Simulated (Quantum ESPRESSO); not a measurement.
# Magnetic state of FeI2 from several starts

Aim: find out which collinear order of FeI2 costs least.

Method: PBE with U = 4.5 eV on Fe d (ortho-atomic projectors); plane waves with GBRV 1.5 PBE potentials, no spin-orbit coupling, in Quantum ESPRESSO 7.5.

The database entry behind the starting cell has ideal inner coordinates that were not refined, so it need not match the best structure at ambient conditions.

## (1) Starting point

It takes space group P-3m1 (No. 164, trigonal). The conventional cell has a = 4.040 Å, b = 4.040 Å, c = 6.750 Å, α = 90.00°, β = 90.00°, γ = 120.00°. Fe has 6 I at 2.88 Å nearest. I has 3 Fe at 2.88 Å nearest. Farther neighbours and most contacts between anions are not listed.

As a file:

```cif
data_structure
_symmetry_space_group_name_H-M 'P 1'
_symmetry_Int_Tables_number 1
_cell_length_a 4.0400
_cell_length_b 4.0400
_cell_length_c 6.7500
_cell_angle_alpha 90.000
_cell_angle_beta 90.000
_cell_angle_gamma 120.000
_cell_volume 95.41
loop_
_atom_site_label
_atom_site_type_symbol
_atom_site_fract_x
_atom_site_fract_y
_atom_site_fract_z
_atom_site_occupancy
Fe1 Fe 0.00000 0.00000 0.00000 1
I2 I 0.33333 0.66667 0.25000 1
I3 I 0.66667 0.33333 0.75000 1
```

The cell comes from the Crystallography Open Database.

## (2) Run 1, typed as ferro +

The signs are those of the starting moments on the seeded atoms, the atoms that are given a moment.

Input file pw.in:

```
&CONTROL
  calculation = 'scf'
  prefix = 'pwscf'
  outdir = './tmp'
  pseudo_dir = './pseudo'
  disk_io = 'nowf'
/
&SYSTEM
  ibrav = 0
  celldm(1) = 8
  nat = 3
  ntyp = 2
  ecutwfc = 40
  ecutrho = 280
  nbnd = 24
  occupations = 'smearing'
  smearing = 'fd'
  degauss = 0.00367493
  nspin = 2
  starting_magnetization(1) = 0.25
  starting_magnetization(2) = 0
/
&ELECTRONS
  conv_thr = 6d-09
  electron_maxstep = 150
  mixing_beta = 0.3
/
ATOMIC_SPECIES
Fe     55.8450 fe_pbe_v1.5.uspp.F.UPF
I     126.9045 i_pbe_v1.uspp.F.UPF
CELL_PARAMETERS alat
   0.9543116929360    0.0000000000000    0.0000000000000
  -0.4771558464680    0.8264581692137    0.0000000000000
   0.0000000000000    0.0000000000000    1.5944564176530
ATOMIC_POSITIONS crystal
Fe      0.0000000000    0.0000000000    0.0000000000
I       0.3333333333    0.6666666667    0.2500000000
I       0.6666666667    0.3333333333    0.7500000000
K_POINTS automatic
6 6 6 0 0 0
HUBBARD {ortho-atomic}
U Fe-3d 4.5000
```

The run is started by

```bash
OMP_NUM_THREADS=1 mpirun -n 4 pw.x -nk 4 -in pw.in > pw.out
```

What it wrote:

```text
Program PWSCF v.7.5 starts

     Message from routine setup:
     using ibrav=0 with symmetry is DISCOURAGED, use correct ibrav instead

     K-points division:     npool     =       4
     Subspace diagonalization in iterative solution of the eigenvalue problem:

     G-vector sticks info
     --------------------
     sticks:   dense  smooth     PW     G-vecs:    dense   smooth      PW
     Sum        1135     649    199                50917    21951    3647

     Using Slab Decomposition

     bravais-lattice index     =            0
     lattice parameter (alat)  =       8.0000  a.u.
     unit-cell volume          =     643.8634 (a.u.)^3
     number of atoms/cell      =            3
     number of atomic types    =            2
     number of electrons       =        30.00
     number of Kohn-Sham states=           24
     kinetic-energy cutoff     =      40.0000  Ry
     charge density cutoff     =     280.0000  Ry
     scf convergence threshold =      6.0E-09
     mixing beta               =       0.3000
     number of iterations used =            8  plain     mixing
     Exchange-correlation= SLA  PW   PBE  PBE
                           (   1   4   3   4   0   0   0)
     Hubbard projectors: ortho-atomic
     Hubbard parameters of DFT+U (Dudarev formulation) in eV:
     U(Fe-3d) =  4.5000

     Internal variables: lda_plus_u =T, lda_plus_u_kind = 0

     Internal variables: orbital_resolved =F, hub_pot_fix =F, apply_U = F

     celldm(1)=   8.000000  celldm(2)=   0.000000  celldm(3)=   0.000000
     celldm(4)=   0.000000  celldm(5)=   0.000000  celldm(6)=   0.000000

     crystal axes: (cart. coord. in units of alat)
               a(1) = (   0.954312   0.000000   0.000000 )
               a(2) = (  -0.477156   0.826458   0.000000 )
               a(3) = (   0.000000   0.000000   1.594456 )

     reciprocal axes: (cart. coord. in units 2 pi/alat)
               b(1) = (  1.047876  0.604991 -0.000000 )
               b(2) = (  0.000000  1.209983  0.000000 )
               b(3) = (  0.000000 -0.000000  0.627173 )

     PseudoPot. # 1 for Fe read from file:
     fe_pbe_v1.5.uspp.F.UPF
     Pseudo is Ultrasoft + core correction, Zval = 16.0
     Generated by new atomic code, or converted to UPF format
     Using radial grid of  861 points,  6 beta functions with:
                l(1) =   0
                l(2) =   0
                l(3) =   1
                l(4) =   1
                l(5) =   2
                l(6) =   2
     Q(r) pseudized with  8 coefficients,  rinner =    1.000   1.000   1.000
                                                       1.000   1.000

     PseudoPot. # 2 for I  read from file:
     i_pbe_v1.uspp.F.UPF
     Pseudo is Ultrasoft + core correction, Zval =  7.0
     Generated by new atomic code, or converted to UPF format
     Using radial grid of  893 points,  6 beta functions with:
                l(1) =   0
                l(2) =   0
                l(3) =   1
                l(4) =   1
                l(5) =   2
                l(6) =   2
     Q(r) pseudized with  8 coefficients,  rinner =    1.500   1.500   1.500
                                                       1.500   1.500

     atomic species   valence    mass     pseudopotential
     Fe               16.00    55.84500     Fe( 1.00)
     I                 7.00   126.90450     I ( 1.00)

     Starting magnetic structure
     atomic species   magnetization
     Fe              0.250
     I               0.000

     12 Sym. Ops., with inversion, found

   Cartesian axes

     site n.     atom                  positions (alat units)
         1        Fe     tau(   1) = (   0.0000000   0.0000000   0.0000000  )
         2        I      tau(   2) = (  -0.0000000   0.5509721   0.3986141  )
         3        I      tau(   3) = (   0.4771558   0.2754861   1.1958423  )

     number of k points=    34  Fermi-Dirac smearing, width (Ry)=  0.0037
                       cart. coord. in units 2pi/alat
        k(    1) = (   0.0000000   0.0000000   0.0000000), wk =   0.0046296
        k(    2) = (   0.0000000   0.0000000   0.1045288), wk =   0.0092593
        k(    3) = (   0.0000000   0.0000000   0.2090577), wk =   0.0092593
        k(    4) = (   0.0000000   0.0000000  -0.3135865), wk =   0.0046296
        k(    5) = (   0.0000000   0.2016638   0.0000000), wk =   0.0277778
        [... 29 further k-points ...]

     Dense  grid:    50917 G-vectors     FFT dimensions: (  45,  45,  72)

     Smooth grid:    21951 G-vectors     FFT dimensions: (  32,  32,  54)

     Check: negative core charge=   -0.000011
     Generating pointlists ...
     new r_m :   0.2805 (alat units)  2.2442 (a.u.) for type    1
     new r_m :   0.2805 (alat units)  2.2442 (a.u.) for type    2

     Initial potential from superposition of free atoms

     starting charge      28.9998, renormalised to      30.0000

     STARTING HUBBARD OCCUPATIONS:

     =================== HUBBARD OCCUPATIONS ===================
     ------------------------ ATOM    1 ------------------------
     Tr[ns(  1)] (up, down, total) =   5.00000  0.00000  5.00000
     Atomic magnetic moment for atom   1 =   5.00000
     [... lines left out ...]
     Number of occupied Hubbard levels =    5.0000

     Atomic wfc used for Hubbard projectors are orthogonalized

     Starting wfcs are   21 randomized atomic wfcs +    3 random wfcs

     Self-consistent Calculation

     iteration #  1     ecut=    40.00 Ry     beta= 0.30
     Davidson diagonalization with overlap
     ethr =  1.00E-02,  avg # of iterations =  5.6

     =================== HUBBARD OCCUPATIONS ===================
     ------------------------ ATOM    1 ------------------------
     Tr[ns(  1)] (up, down, total) =   4.94555  1.10601  6.05157
     Atomic magnetic moment for atom   1 =   3.83954
     [... lines left out ...]
     Number of occupied Hubbard levels =    6.0516

     Threshold (ethr) on eigenvalues was too large:
     Diagonalizing with lowered threshold

     Davidson diagonalization with overlap
     ethr =  5.96E-04,  avg # of iterations =  1.6

     total energy              =    -381.45969137 Ry
     estimated scf accuracy    <       0.19379280 Ry

     total magnetization       =     4.00 Bohr mag/cell
     absolute magnetization    =     4.06 Bohr mag/cell

     iteration #  2     ecut=    40.00 Ry     beta= 0.30
     Davidson diagonalization with overlap
     ethr =  6.46E-04,  avg # of iterations =  2.2

     total energy              =    -381.50139120 Ry
     estimated scf accuracy    <       0.04158058 Ry

     total magnetization       =     4.00 Bohr mag/cell
     absolute magnetization    =     4.02 Bohr mag/cell

     iteration #  3     ecut=    40.00 Ry     beta= 0.30
     Davidson diagonalization with overlap
     ethr =  1.39E-04,  avg # of iterations =  2.0

     total energy              =    -381.51262726 Ry
     estimated scf accuracy    <       0.02062584 Ry

     total magnetization       =     4.00 Bohr mag/cell
     absolute magnetization    =     4.03 Bohr mag/cell

     [... further iterations left out ...]

     iteration # 13     ecut=    40.00 Ry     beta= 0.30
     Davidson diagonalization with overlap
     ethr =  9.85E-09,  avg # of iterations =  3.7

     total energy              =    -381.53252149 Ry
     estimated scf accuracy    <       0.00000354 Ry

     total magnetization       =     4.00 Bohr mag/cell
     absolute magnetization    =     4.03 Bohr mag/cell

     iteration # 14     ecut=    40.00 Ry     beta= 0.30
     Davidson diagonalization with overlap
     ethr =  9.85E-09,  avg # of iterations =  1.5

     total energy              =    -381.53252424 Ry
     estimated scf accuracy    <       0.00000061 Ry

     total magnetization       =     4.00 Bohr mag/cell
     absolute magnetization    =     4.03 Bohr mag/cell

     iteration # 15     ecut=    40.00 Ry     beta= 0.30
     Davidson diagonalization with overlap
     ethr =  2.04E-09,  avg # of iterations =  2.1

     total energy              =    -381.53252481 Ry
     estimated scf accuracy    <          9.3E-09 Ry

     total magnetization       =     4.00 Bohr mag/cell
     absolute magnetization    =     4.03 Bohr mag/cell

     iteration # 16     ecut=    40.00 Ry     beta= 0.30
     Davidson diagonalization with overlap
     ethr =  3.09E-11,  avg # of iterations =  4.4

     Magnetic moment per site  (integrated on atomic sphere of radius R)
     atom   1 (R=0.281)  charge= 14.6374  magn=  3.6195
     atom   2 (R=0.281)  charge=  4.5449  magn=  0.1114
     atom   3 (R=0.281)  charge=  4.5449  magn=  0.1114

     End of self-consistent calculation

     =================== HUBBARD OCCUPATIONS ===================
     ------------------------ ATOM    1 ------------------------
     Tr[ns(  1)] (up, down, total) =   4.95241  1.29937  6.25179
     Atomic magnetic moment for atom   1 =   3.65304
     [... lines left out ...]
     Number of occupied Hubbard levels =    6.2518

     [... lines left out ...]
     the Fermi energy is     5.6369 ev

!    total energy              =    -381.53252503 Ry
     estimated scf accuracy    <          2.4E-09 Ry
     smearing contrib. (-TS)   =      -0.00202041 Ry
     internal energy E=F+TS    =    -381.53050462 Ry

     The total energy is F=E-TS. E is the sum of the following terms:
     one-electron contribution =    -254.72486635 Ry
     hartree contribution      =     136.49437227 Ry
     xc contribution           =    -126.07510398 Ry
     ewald contribution        =    -137.34007813 Ry
     Hubbard energy            =       0.11517157 Ry

     total magnetization       =     4.00 Bohr mag/cell
     absolute magnetization    =     4.03 Bohr mag/cell

     convergence has been achieved in  16 iterations

=------------------------------------------------------------------------------=
   JOB DONE.
=------------------------------------------------------------------------------=
```

Elapsed: 71 s, on 4 MPI ranks of Intel Xeon at 2.50GHz (Skylake/Cascade Lake), shared host; peak memory 0.59 GiB.

Spin moment in the atom's sphere by atom:

```
atom  spin moment in the atom's sphere (μB)
 Fe1                                   3.62
  I2                                   0.11
  I3                                   0.11
```

Read from the output:

- smearing term TS: 0.02749 eV
- magnetization: 4 μB
- absolute magnetization: 4.031 μB
- final state: ferromagnetic

Spin density in the ac plane at fractional y = 0.000, with atoms of Fe within 0.2 Å of it.

Ten even steps from '0' (0.0 e/Å³) to '9' (7.0 e/Å³), each cell a mean:
```
73000000000016
21000000000002
00000000000000
00000000000000
00000000000000
00000000000000
00000000000000
00000000000000
00000000000000
00000000000000
00000000000000
00000000000000
00000000000000
00000000000000
00000000000000
00000000000000
00000000000000
00000000000000
00000000000000
00000000000000
10000000000001
62000000000014
94100000000038
```
Columns run along a (4.0 Å), rows up along c (6.8 Å). Atoms in or near the plane, at fractional coordinates: Fe at (0.00, 0.00).

Valence density in the ac plane at fractional y = 0.000, with atoms of Fe within 0.2 Å of it. It is the smooth field of the valence electrons, not physical close to the nuclei.

Ten steps, logarithmic in the rise over the least value, from '_' (0 e/Å³) to '@' (22 e/Å³), each cell a mean:
```
@@%%==....__________..--##@@
##++--....________....::++##
--::....................::::
............................
______........::......______
______......::::......______
________............________
__________..........________
____________....____________
____________________________
____________________________
____________________________
____________________________
____________________________
__________........__________
________............________
________....::::......______
______......::::......______
______..................____
::........................::
++==::................::--++
@@##==....__________..--**@@
@@@@++::____________..==%%@@
```
Columns run along a (4.0 Å), rows up along c (6.8 Å). Atoms in or near the plane, at fractional coordinates: Fe at (0.00, 0.00).

(Part 1 of 2 ends here.)

[Logs and program files are shortened in this print: banners, set-up blocks, solver, clock and traceback lines can be left out without a mark of their own.]

[Logs are printed without paths, hosts, clocks, repeated set-up lines and the standing remarks that a program may print on its own settings, such as how far it seeks lower states.]

[Hosts, paths, dates, database ids (printed as entryN), source tags and the programs' standing remarks are cut or masked in the printed files.]

[Where a cell is said to come from a database of computed structures, the database is the Materials Project.]
